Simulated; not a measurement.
## SnO2 (P4_2/mnm): H_i (bond centre, by O), q = −1

Aim: the structure, spin and electronic states of H_i (bond centre, by O) in SnO2 (P4_2/mnm) with charge −1. The model is a cell of 72 host atoms with 1 H put in.

Calculated with an electronic-structure code; plane-wave PAW DFT, r2SCAN; relaxation and single points of a defect supercell at fixed charge in a uniform background.

## (1) Starting point

The cell holds 73 atoms: 24 Sn, 48 O and 1 H. Its edges and angles: a = 9.516 Å, b = 9.516 Å, c = 9.602 Å, α = 90.0°, β = 90.0°, γ = 90.0°. It derives from SnO2 (space group P4_2/mnm). Nearest the centre at fractional (0.326, 0.674, 0.500): H73 at 0.00 Å, O28 at 1.03 Å, Sn25 at 1.03 Å, O29 at 2.31 Å, O35 at 2.31 Å, O36 at 2.31 Å, O30 at 2.31 Å, Sn62 at 2.83 Å. The cell carries charge −1.

The host's dielectric constants go in as inputs: (4.60, 4.60, 4.91) for the electrons alone, (13.48, 13.48, 10.42) with the ions, from a response run on this crystal (DFPT, PBEsol) at that run's own cell.

The cell's shortest repeat is 9.5 Å.

## (2) Relaxation, r2SCAN

Each atom starts 0.05 Å or so off its site in a random direction: a symmetric start keeps its symmetry, and would miss off-centre moves and Jahn–Teller distortions. Forces are taken at one point at (¼, ¼, ¼). The cell holds 1 electron more than the neutral one, with a uniform background that keeps it neutral on the whole.

qm1.relax/input.yaml

```yaml
crystal:
  lattice:
    - [9.51550307, 0.0, 0.0]
    - [0.0, 9.51550307, 0.0]
    - [0.0, 0.0, 9.60204439]
  atoms:
    - { symbol: Sn, position: [0.25, 0.25, 0.16666667] }
    - { symbol: Sn, position: [0.0, 0.0, 0.0] }
    - { symbol: O, position: [0.09702862, 0.40297138, 0.16666667] }
    - { symbol: O, position: [0.40297138, 0.09702862, 0.16666667] }
    - { symbol: O, position: [0.15297138, 0.15297138, 0.0] }
    - { symbol: O, position: [0.34702862, 0.34702862, 0.0] }
    - { symbol: Sn, position: [0.25, 0.25, 0.5] }
    - { symbol: Sn, position: [0.0, 0.0, 0.33333333] }
    - { symbol: O, position: [0.09702862, 0.40297138, 0.5] }
    - { symbol: O, position: [0.40297138, 0.09702862, 0.5] }
    - { symbol: O, position: [0.15297138, 0.15297138, 0.33333333] }
    - { symbol: O, position: [0.34702862, 0.34702862, 0.33333333] }
    - { symbol: Sn, position: [0.25, 0.25, 0.83333333] }
    - { symbol: Sn, position: [0.0, 0.0, 0.66666667] }
    - { symbol: O, position: [0.09702862, 0.40297138, 0.83333333] }
    - { symbol: O, position: [0.40297138, 0.09702862, 0.83333333] }
    - { symbol: O, position: [0.15297138, 0.15297138, 0.66666667] }
    - { symbol: O, position: [0.34702862, 0.34702862, 0.66666667] }
    - { symbol: Sn, position: [0.25, 0.75, 0.16666667] }
    - { symbol: Sn, position: [0.0, 0.5, 0.0] }
    - { symbol: O, position: [0.09702862, 0.90297138, 0.16666667] }
    - { symbol: O, position: [0.40297138, 0.59702862, 0.16666667] }
    - { symbol: O, position: [0.15297138, 0.65297138, 0.0] }
    - { symbol: O, position: [0.34702862, 0.84702862, 0.0] }
    - { symbol: Sn, position: [0.25, 0.75, 0.5] }
    - { symbol: Sn, position: [0.0, 0.5, 0.33333333] }
    - { symbol: O, position: [0.09702862, 0.90297138, 0.5] }
    - { symbol: O, position: [0.40297138, 0.59702862, 0.5] }
    - { symbol: O, position: [0.15297138, 0.65297138, 0.33333333] }
    - { symbol: O, position: [0.34702862, 0.84702862, 0.33333333] }
    - { symbol: Sn, position: [0.25, 0.75, 0.83333333] }
    - { symbol: Sn, position: [0.0, 0.5, 0.66666667] }
    - { symbol: O, position: [0.09702862, 0.90297138, 0.83333333] }
    - { symbol: O, position: [0.40297138, 0.59702862, 0.83333333] }
    - { symbol: O, position: [0.15297138, 0.65297138, 0.66666667] }
    - { symbol: O, position: [0.34702862, 0.84702862, 0.66666667] }
    - { symbol: Sn, position: [0.75, 0.25, 0.16666667] }
    - { symbol: Sn, position: [0.5, 0.0, 0.0] }
    - { symbol: O, position: [0.59702862, 0.40297138, 0.16666667] }
    - { symbol: O, position: [0.90297138, 0.09702862, 0.16666667] }
    - { symbol: O, position: [0.65297138, 0.15297138, 0.0] }
    - { symbol: O, position: [0.84702862, 0.34702862, 0.0] }
    - { symbol: Sn, position: [0.75, 0.25, 0.5] }
    - { symbol: Sn, position: [0.5, 0.0, 0.33333333] }
    - { symbol: O, position: [0.59702862, 0.40297138, 0.5] }
    - { symbol: O, position: [0.90297138, 0.09702862, 0.5] }
    - { symbol: O, position: [0.65297138, 0.15297138, 0.33333333] }
    - { symbol: O, position: [0.84702862, 0.34702862, 0.33333333] }
    - { symbol: Sn, position: [0.75, 0.25, 0.83333333] }
    - { symbol: Sn, position: [0.5, 0.0, 0.66666667] }
    - { symbol: O, position: [0.59702862, 0.40297138, 0.83333333] }
    - { symbol: O, position: [0.90297138, 0.09702862, 0.83333333] }
    - { symbol: O, position: [0.65297138, 0.15297138, 0.66666667] }
    - { symbol: O, position: [0.84702862, 0.34702862, 0.66666667] }
    - { symbol: Sn, position: [0.75, 0.75, 0.16666667] }
    - { symbol: Sn, position: [0.5, 0.5, 0.0] }
    - { symbol: O, position: [0.59702862, 0.90297138, 0.16666667] }
    - { symbol: O, position: [0.90297138, 0.59702862, 0.16666667] }
    - { symbol: O, position: [0.65297138, 0.65297138, 0.0] }
    - { symbol: O, position: [0.84702862, 0.84702862, 0.0] }
    - { symbol: Sn, position: [0.75, 0.75, 0.5] }
    - { symbol: Sn, position: [0.5, 0.5, 0.33333333] }
    - { symbol: O, position: [0.59702862, 0.90297138, 0.5] }
    - { symbol: O, position: [0.90297138, 0.59702862, 0.5] }
    - { symbol: O, position: [0.65297138, 0.65297138, 0.33333333] }
    - { symbol: O, position: [0.84702862, 0.84702862, 0.33333333] }
    - { symbol: Sn, position: [0.75, 0.75, 0.83333333] }
    - { symbol: Sn, position: [0.5, 0.5, 0.66666667] }
    - { symbol: O, position: [0.59702862, 0.90297138, 0.83333333] }
    - { symbol: O, position: [0.90297138, 0.59702862, 0.83333333] }
    - { symbol: O, position: [0.65297138, 0.65297138, 0.66666667] }
    - { symbol: O, position: [0.84702862, 0.84702862, 0.66666667] }
    - { symbol: H, position: [0.326493, 0.673507, 0.5] }
  host:
    repeats: [2, 2, 3]
    atoms:
      - { symbol: Sn, position: [0.5, 0.5, 0.5] }
      - { symbol: Sn, position: [0.0, 0.0, 0.0] }
      - { symbol: O, position: [0.19405723, 0.80594277, 0.5] }
      - { symbol: O, position: [0.80594277, 0.19405723, 0.5] }
      - { symbol: O, position: [0.30594277, 0.30594277, 0.0] }
      - { symbol: O, position: [0.69405723, 0.69405723, 0.0] }
total_charge: -1
basis:
  ecutwfc: 500
  xc_grid: 2
hamiltonian:
  xc: r2scan
  pseudopotentials: { kind: paw, paw: { folder: soft_1 } }
kpoints:
  mp_grid: { grid: [1, 1, 1], shift: [0.25, 0.25, 0.25] }
scf:
  occupations: { method: fixed }
  max_iter: 60
output:
  forces: true
  charged_corrections:
    epsilon: [4.6, 4.6, 4.91]
    static_epsilon: [13.48, 13.48, 10.42]
    defect_position: [0.326493, 0.673507, 0.5]
relax:
  f_tol: 0.02
  max_steps: 80
  random_displacement: { amplitude: 0.05, seed: 5342 }
checkpoint:
  write: "../qm1.relax.run"
  compress: false
  write_wavefunctions: true
  write_every: 100000
```

Started as:

```sh
$ dft run input.yaml --threads 8 --pin off --max-ram 15073MiB --backend cpu --events-out ev --progress --plain --runs-dir out
```

Numbers of over 12 decimals in the logs are rounded to 6 here.

The log of the run:

```text
[... repeated set-up lines and file paths are left out, and long positions are rounded to six places ...]
Engine: dft, aarch64-unknown-linux-gnu
Pseudopotentials: kind: paw
Pseudopotential: Sn, paw, valence charge 14, recommended cutoff 500 eV (meta_gga), soft_1/Sn.paw
Pseudopotential: O, paw, valence charge 6, recommended cutoff 500 eV (meta_gga), soft_1/O.paw
Pseudopotential: H, paw, valence charge 1, recommended cutoff 500 eV (meta_gga), soft_1/H.paw
Functional definition: r2SCAN
  parameter k0 = 0.174
  parameter k1 = 0.065
  parameter a1 = 4.9479
  exchange = r2scan_x(k0 = k0, k1 = k1, a1 = a1)
  correlation = r2scan_c
Crystal: 73 atoms, lattice volume = 869.415 Å³
Basis set: ecut = 500 eV, 22119 PW (Γ), exchange–correlation on 144×144×144 points (8 copies of the dense FFT grid, shifted against one another)
Bands: 386, of which v1, the nominal top of the filled ones, is band 313 counted from 1 (312 counted from 0)
Symmetry: 1 space group operations
k-points: 1
Non-local potential: Sn, projectors of the file, l = 0: 2, l = 1: 2, l = 2: 2, l = 3: 1
Non-local potential: O, projectors of the file, l = 0: 2, l = 1: 2, l = 2: 1
Non-local potential: H, projectors of the file, l = 0: 2, l = 1: 1
PAW form: soft (Blöchl's): semilocal exchange-correlation on the pseudo side does not see the compensation charge
PAW frozen core: Sn, regenerated for the run's functional (the file was generated under x = pbe(κ = 0.804, μ = 0.219515), c = pbe(β = 0.066725))
PAW frozen core: O, regenerated for the run's functional (the file was generated under x = pbe(κ = 0.804, μ = 0.219515), c = pbe(β = 0.066725))
PAW one-centre angular grid: Sn, 590 points (default); XC on 160 Gauss nodes
PAW one-centre angular grid: O, 302 points (default); XC on 160 Gauss nodes
PAW one-centre angular grid: H, 302 points (default); XC on 160 Gauss nodes
Initial density: superposition of atomic densities (chi_scale 0.1, normalization cell, long waves kept (reshape's long-wave potential 0.06 eV rms))
Initial wavefunctions: pseudopotential atomic-orbital guess
Functional: x = r2scan, c = r2scan; τ floored in thin density (d = 2e-4 eV/Å³)
SCF iter   1: F=—  HF=-172219.903303 eV  |F-HF|=—  |Δ(HF+E_count)|=         —  Δρ=8.18e-2  dr2=4.66e1  dr2_τ=6.43e0  ethr=3.10e-3  ⟨swp⟩=5.0  Hψ=1322  notcnv=0  defer=70
preconditioner: auto → Resta (q_TF=auto, 2.583 Å⁻¹)  ε∞=3.2  [insulator: Δε(μ)=1.197 eV  Ē_g=21.192 eV  n_scr=250 (ndim 8)  ℏωp=31.5 eV  f_vac=0.000  ε∞_Penn≈3.2]
SCF iter   2: F=—  HF=-172216.089481 eV  |F-HF|=—  |Δ(HF+E_count)|=    3.81e0  Δρ=4.03e-2  dr2=7.58e0  dr2_τ=7.70e-1  ethr=3.10e-3  ⟨swp⟩=3.0  Hψ=614  notcnv=0  defer=69
SCF iter   3: F=—  HF=-172217.662546 eV  |F-HF|=—  |Δ(HF+E_count)|=    1.57e0  Δρ=1.31e-2  dr2=1.20e0  dr2_τ=9.36e-2  ethr=1.21e-3  ⟨swp⟩=3.0  Hψ=634  notcnv=0  defer=70
SCF iter   4: F=—  HF=-172217.762049 eV  |F-HF|=—  |Δ(HF+E_count)|=   9.95e-2  Δρ=2.95e-3  dr2=4.58e-2  dr2_τ=6.86e-3  ethr=1.91e-4  ⟨swp⟩=3.0  Hψ=509  notcnv=0  defer=71
SCF iter   5: F=—  HF=-172217.773088 eV  |F-HF|=—  |Δ(HF+E_count)|=   1.10e-2  Δρ=9.83e-4  dr2=6.28e-3  dr2_τ=8.08e-4  ethr=7.32e-6  ⟨swp⟩=3.0  Hψ=1047  notcnv=0  defer=71
SCF iter   6: F=—  HF=-172217.774900 eV  |F-HF|=—  |Δ(HF+E_count)|=   1.81e-3  Δρ=3.82e-4  dr2=8.96e-4  dr2_τ=9.06e-5  ethr=1.00e-6  ⟨swp⟩=3.0  Hψ=778  notcnv=0  defer=71
SCF iter   7: F=—  HF=-172217.775114 eV  |F-HF|=—  |Δ(HF+E_count)|=   2.15e-4  Δρ=1.01e-4  dr2=6.79e-5  dr2_τ=8.13e-6  ethr=1.43e-7  ⟨swp⟩=2.0  Hψ=631  notcnv=0  defer=71
SCF iter   8: F=—  HF=-172217.775122 eV  |F-HF|=—  |Δ(HF+E_count)|=   8.10e-6  Δρ=3.89e-5  dr2=1.04e-5  dr2_τ=1.46e-6  ethr=1.60e-9  ⟨swp⟩=5.0  Hψ=1641  notcnv=0
SCF iter   9: F=-172217.775122 eV  HF=-172217.775122 eV  |F-HF|=1.85e-7  |Δ(HF+E_count)|=   7.37e-7  Δρ=9.23e-6  dr2=5.68e-7  dr2_τ=6.14e-8  ethr=1.60e-9  ⟨swp⟩=4.0  Hψ=1329  notcnv=0
SCF 1 converged in 9 iterations: F = -172217.775122 eV  dr2 = 5.68e-7
  greatest PAW one-centre occupation: 0.996 electrons in one spin orbital (limit 2), on the Sn atom at site 30 (counted from 0), in its partial waves of l = 2
relax step   1: F+E_penalty+E_count = -172217.77512193 eV  Δ(F+E_penalty+E_count) = +0.000e0 eV  max|allowed force component| = 3.982e1 eV/Å  Δτ_max = 0.0000 Å  (9 SCF iters, dr2 threshold 1.00e-5 eV, accepted)
[... the SCF cycles and remarks between the steps are left out from here to the last step ...]
relax step   2: F+E_penalty+E_count = -172228.96006657 eV  Δ(F+E_penalty+E_count) = -1.118e1 eV  max|allowed force component| = 1.107e1 eV/Å  Δτ_max = 0.1681 Å  (7 SCF iters, dr2 threshold 1.00e-4 eV, accepted)
relax step   3: F+E_penalty+E_count = -172231.55348298 eV  Δ(F+E_penalty+E_count) = -2.593e0 eV  max|allowed force component| = 3.407e0 eV/Å  Δτ_max = 0.1671 Å  (6 SCF iters, dr2 threshold 1.00e-4 eV, accepted)
relax step   4: F+E_penalty+E_count = -172232.15443361 eV  Δ(F+E_penalty+E_count) = -6.010e-1 eV  max|allowed force component| = 1.780e0 eV/Å  Δτ_max = 0.2000 Å  (6 SCF iters, dr2 threshold 1.00e-4 eV, accepted)
relax step   5: F+E_penalty+E_count = -172232.38983952 eV  Δ(F+E_penalty+E_count) = -2.354e-1 eV  max|allowed force component| = 2.068e0 eV/Å  Δτ_max = 0.1952 Å  (5 SCF iters, dr2 threshold 1.00e-4 eV, accepted)
relax step   6: F+E_penalty+E_count = -172232.67212799 eV  Δ(F+E_penalty+E_count) = -2.823e-1 eV  max|allowed force component| = 3.342e0 eV/Å  Δτ_max = 0.1953 Å  (5 SCF iters, dr2 threshold 1.00e-4 eV, accepted)
relax step   7: F+E_penalty+E_count = -172233.08677309 eV  Δ(F+E_penalty+E_count) = -4.146e-1 eV  max|allowed force component| = 3.995e0 eV/Å  Δτ_max = 0.1922 Å  (5 SCF iters, dr2 threshold 1.00e-4 eV, accepted)
relax step   8: F+E_penalty+E_count = -172233.53708975 eV  Δ(F+E_penalty+E_count) = -4.503e-1 eV  max|allowed force component| = 3.662e0 eV/Å  Δτ_max = 0.1951 Å  (5 SCF iters, dr2 threshold 1.00e-4 eV, accepted)
relax step   9: F+E_penalty+E_count = -172233.93324005 eV  Δ(F+E_penalty+E_count) = -3.962e-1 eV  max|allowed force component| = 1.403e0 eV/Å  Δτ_max = 0.2000 Å  (6 SCF iters, dr2 threshold 1.00e-4 eV, accepted)
relax step  10: F+E_penalty+E_count = -172234.02484358 eV  Δ(F+E_penalty+E_count) = -9.160e-2 eV  max|allowed force component| = 4.965e-1 eV/Å  Δτ_max = 0.2000 Å  (6 SCF iters, dr2 threshold 1.00e-4 eV, accepted)
relax step  11: F+E_penalty+E_count = -172234.05251032 eV  Δ(F+E_penalty+E_count) = -2.767e-2 eV  max|allowed force component| = 1.090e-1 eV/Å  Δτ_max = 0.0669 Å  (5 SCF iters, dr2 threshold 3.09e-5 eV, accepted)
relax step  12: F+E_penalty+E_count = -172234.05568501 eV  Δ(F+E_penalty+E_count) = -3.175e-3 eV  max|allowed force component| = 7.618e-2 eV/Å  Δτ_max = 0.0179 Å  (6 SCF iters, dr2 threshold 7.42e-7 eV, accepted)
relax step  13: F+E_penalty+E_count = -172234.05573948 eV  Δ(F+E_penalty+E_count) = -5.447e-5 eV  max|allowed force component| = 2.974e-2 eV/Å  Δτ_max = 0.0095 Å  (7 SCF iters, accepted)
SCF iter   1: F=—  HF=-172234.054774 eV  |F-HF|=—  |Δ(HF+E_count)|=         —  Δρ=2.32e-4  dr2=1.88e-4  dr2_τ=3.14e-3  ethr=3.34e-7  ⟨swp⟩=4.0  Hψ=860  notcnv=0  defer=71
SCF iter   2: F=—  HF=-172234.054986 eV  |F-HF|=—  |Δ(HF+E_count)|=   2.13e-4  Δρ=1.19e-4  dr2=6.07e-5  dr2_τ=4.38e-6  ethr=3.01e-8  ⟨swp⟩=2.0  Hψ=731  notcnv=0  defer=69
SCF iter   3: F=—  HF=-172234.056060 eV  |F-HF|=—  |Δ(HF+E_count)|=   1.07e-3  Δρ=2.92e-5  dr2=3.85e-6  dr2_τ=1.05e-6  ethr=9.70e-9  ⟨swp⟩=2.0  Hψ=630  notcnv=0  defer=69
SCF iter   4: F=—  HF=-172234.056062 eV  |F-HF|=—  |Δ(HF+E_count)|=   2.24e-6  Δρ=1.31e-5  dr2=8.93e-7  dr2_τ=1.19e-7  ethr=6.16e-10  ⟨swp⟩=3.0  Hψ=675  notcnv=0  defer=69
SCF iter   5: F=—  HF=-172234.056062 eV  |F-HF|=—  |Δ(HF+E_count)|=   1.84e-7  Δρ=5.61e-6  dr2=1.86e-7  dr2_τ=2.38e-8  ethr=1.43e-10  ⟨swp⟩=2.0  Hψ=630  notcnv=0  defer=69
SCF iter   6: F=-172234.056062 eV  HF=-172234.056062 eV  |F-HF|=3.26e-9  |Δ(HF+E_count)|=   3.68e-8  Δρ=2.18e-6  dr2=2.72e-8  dr2_τ=1.87e-9  ethr=1.60e-11  ⟨swp⟩=5.0  Hψ=1162  notcnv=0
SCF 14 converged in 6 iterations: F = -172234.056062 eV  dr2 = 2.72e-8
relax step  14: F+E_penalty+E_count = -172234.05606219 eV  Δ(F+E_penalty+E_count) = -3.227e-4 eV  max|allowed force component| = 3.730e-3 eV/Å  Δτ_max = 0.0028 Å  (6 SCF iters, accepted)
NSCF: frozen V_eff on 1 k-points
the band table was solved once a step of the walk had ended and its energy, with any forces and stress, was formed, with the checks that follow a solve (1662 applications of the Hamiltonian). They found nothing against the state; [...]
iter 1 solved again at ethr=4.36e-12 eV; its pass at ethr=3.10e-3 eV (dr2=2.73e-8 eV) is discarded
SCF iter   1: F=—  HF=-172234.056062 eV  |F-HF|=—  |Δ(HF+E_count)|=         —  Δρ=2.19e-6  dr2=2.73e-8  dr2_τ=1.87e-9  ethr=4.36e-12  ⟨swp⟩=1.0  Hψ=1071  notcnv=0
SCF iter   2: F=-172234.056062 eV  HF=-172234.056062 eV  |F-HF|=3.70e-9  |Δ(HF+E_count)|=   2.65e-9  Δρ=9.72e-7  dr2=5.19e-9  dr2_τ=6.87e-10  ethr=4.36e-12  ⟨swp⟩=4.0  Hψ=1081  notcnv=0
SCF 15 converged in 2 iterations: F = -172234.056062 eV  dr2 = 5.19e-9
NSCF: frozen V_eff on 1 k-points
the band table was solved once a step of the walk had ended and its energy, with any forces and stress, was formed, with the checks that follow a solve (1223 applications of the Hamiltonian). They found nothing against the state; [...]
SCF converged after 2 iterations
Free energy (F): -172234.056062 eV
Harris-Foulkes:  -172234.056062 eV  (|F-HF|=3.70e-9)
Internal energy: -172234.056062 eV  (E = F + TS)
E sigma→0 (E₀):  -172234.056062 eV
Fermi energy:    11.791974 eV
--- Per-component energies (eV) ---
  E_band       = -1887.054071
  E_kinetic    = 12303.404582
  E_local      = -38223.500223  (includes V_loc(G=0)·N_el)
  E_nonlocal   = 5980.408894
  E_hartree    = 17455.043256
  E_xc         = -6184.356509
  E_vxc        = -6953.363593  (∫ρ·V_xc dr)
  E_paw        = -113516.829224  (= ΣΔE_a)
  E_vpaw       = -10340.304954  (= ΣTr[D̂ρ^β])
  E_aug_tail   = 0.014803  (compensation charges beyond the density's cutoff)
  E_vtau       = 436.199799  (kinetic-family band-sum trace: ∫τ·v_τ [+ j·A + Jᵃ·Aᵃ] dr)
  E_ewald      = -50064.356176
  E_core_change = 16.114535  (= ΣΔE_core)
  E_smearing   = -0.000000  (= −TS)
  E_closure    = -0.000000  (closes the sum)
  E_deformation_potential = -17.693932  (in the stress; not in F)
  Σ components = -172234.056062   (vs F -172234.056062, Δ=0.00e0)
--- Forces (eV/Å), atoms counted from 1 ---
  atom   1  Sn     0.00030005    -0.00012363     0.00030603
  atom   2  Sn    -0.00197261     0.00106052     0.00067189
  [... 22 atoms left out ...]
  atom  25  Sn    -0.00232050     0.00199264     0.00059188
  [... 1 atom left out ...]
  atom  27  O     -0.00349369     0.00264119    -0.00118606
  atom  28  O      0.00366596     0.00114181     0.00259434
  atom  29  O     -0.00113668     0.00056874    -0.00227433
  atom  30  O      0.00061153    -0.00009770     0.00064382
  [... 4 atoms left out ...]
  atom  35  O     -0.00055219     0.00081114     0.00142529
  atom  36  O      0.00049858    -0.00137668    -0.00371827
  [... 25 atoms left out ...]
  atom  62  Sn    -0.00116714    -0.00316260    -0.00332998
  [... 5 atoms left out ...]
  atom  68  Sn    -0.00027312    -0.00124111     0.00152084
  [... 4 atoms left out ...]
  atom  73  H      0.00030982     0.00088973    -0.00150231
  max |Σ_I F_I| component: 1.31e-3 eV/Å
--- Charged-cell corrections in eV (Makov–Payne, q = -1.000 e, ε = [13.480, 13.480, 10.420]) ---
  F (periodic)     = -172234.056062  (uncorrected; the corrections below are reported, never added to it)
  E_corr1          = +0.171879  (monopole, q²α_M/2ε̄L, of the cell on which ε is isotropic)
  F Makov-Payne    = -172233.884183  (F + E_corr1; no measured alignment; for a localised charge, not one spread in a band: unchecked)
  no potential alignment in this run, which stands beside a crystal: run the host's input off dft write-host-input, and read the two finished runs by dft place-levels (neither reads a slab, a wire or a sheet, whose cell leaves a vacuum)
--- Band table (eV) ---
  k-point 0: bands = ["-12.9915", "-12.6824", "-12.5676", "-12.5467", [... 378 left out ...] "20.9340", "20.9553", "20.9944", "21.0389"]
--- Relaxed structure (14 steps of the walk, 14 accepted, 0 SCFs on fresh bases) ---
  F+E_penalty+E_count = -172234.05606219 eV   max|allowed force component| = 3.730e-3 eV/Å
  atoms:
    - { symbol: Sn, position: [0.248315, 0.250637, 0.166704] }
    - { symbol: Sn, position: [0.000658, -0.002308, 0.000318] }
    [... 22 atoms left out ...]
    - { symbol: Sn, position: [0.233093, 0.757372, 0.500290] }
    [... 1 atom left out ...]
    - { symbol: O, position: [0.086883, 0.906422, 0.500337] }
    - { symbol: O, position: [0.415871, 0.619855, 0.500242] }
    - { symbol: O, position: [0.152807, 0.649001, 0.334722] }
    - { symbol: O, position: [0.341046, 0.848481, 0.336213] }
    [... 4 atoms left out ...]
    - { symbol: O, position: [0.152799, 0.648992, 0.665361] }
    - { symbol: O, position: [0.341110, 0.848445, 0.664966] }
    [... 25 atoms left out ...]
    - { symbol: Sn, position: [0.505088, 0.493606, 0.327700] }
    [... 5 atoms left out ...]
    - { symbol: Sn, position: [0.505019, 0.493505, 0.672906] }
    [... 4 atoms left out ...]
    - { symbol: H, position: [0.480986, 0.700364, 0.500570] }
```

The job ended after 5.9 min (8 threads of Arm Neoverse N1, shared host; peak memory 2.8 GiB).

Relaxation path:

```csv
step,energy less that of the first step (eV),largest force component (eV/Å)
1,0.0000,39.8204
2,-11.1849,11.0664
3,-13.7784,3.4075
4,-14.3793,1.7802
5,-14.6147,2.0681
6,-14.8970,3.3420
7,-15.3117,3.9954
8,-15.7620,3.6620
9,-16.1581,1.4030
10,-16.2497,0.4965
11,-16.2774,0.1090
12,-16.2806,0.0762
13,-16.2806,0.0297
14,-16.2809,0.0037
```

The atoms that moved most (Å, from the sites as typed, ahead of the random displacement, the mean shift of all atoms taken out):

```csv
atom,dx,dy,dz,length
H73,1.468,0.253,0.002,1.490
O28,0.121,0.215,-0.001,0.247
Sn25,-0.163,0.068,0.000,0.176
O63,-0.095,-0.119,0.000,0.152
O27,-0.098,0.030,0.000,0.103
Sn68,0.046,-0.064,0.057,0.097
Sn62,0.047,-0.063,-0.057,0.097
O30,-0.059,0.011,0.025,0.065
```

The largest force component ends at 0.0037 eV/Å, within the tolerance of 0.02 eV/Å. The energy fell by 16.28 eV, counted from the randomly displaced start.

Neighbours of H73 at the end:

```csv
atom,distance (Å)
O28,0.985
O63,2.074
O71,2.322
O65,2.330
Sn25,2.420
O36,2.500
O30,2.500
Sn68,2.582
Sn62,2.584
```

[end of part 1 of 2]

[Logs are printed without paths, hosts, clocks, repeated set-up lines and the standing remarks that a program may print on its own settings, such as how far it seeks lower states.]

[Hosts, paths, dates, database ids (printed as entryN), source tags and the programs' standing remarks are cut or masked in the printed files.]

[A defect's name tells the site on which it was built; relaxed atoms can leave that site.]

[For some hosts the program warned that the k-mesh of the response run may be too coarse for force constants and the static dielectric constant; such warnings are not shown here.]
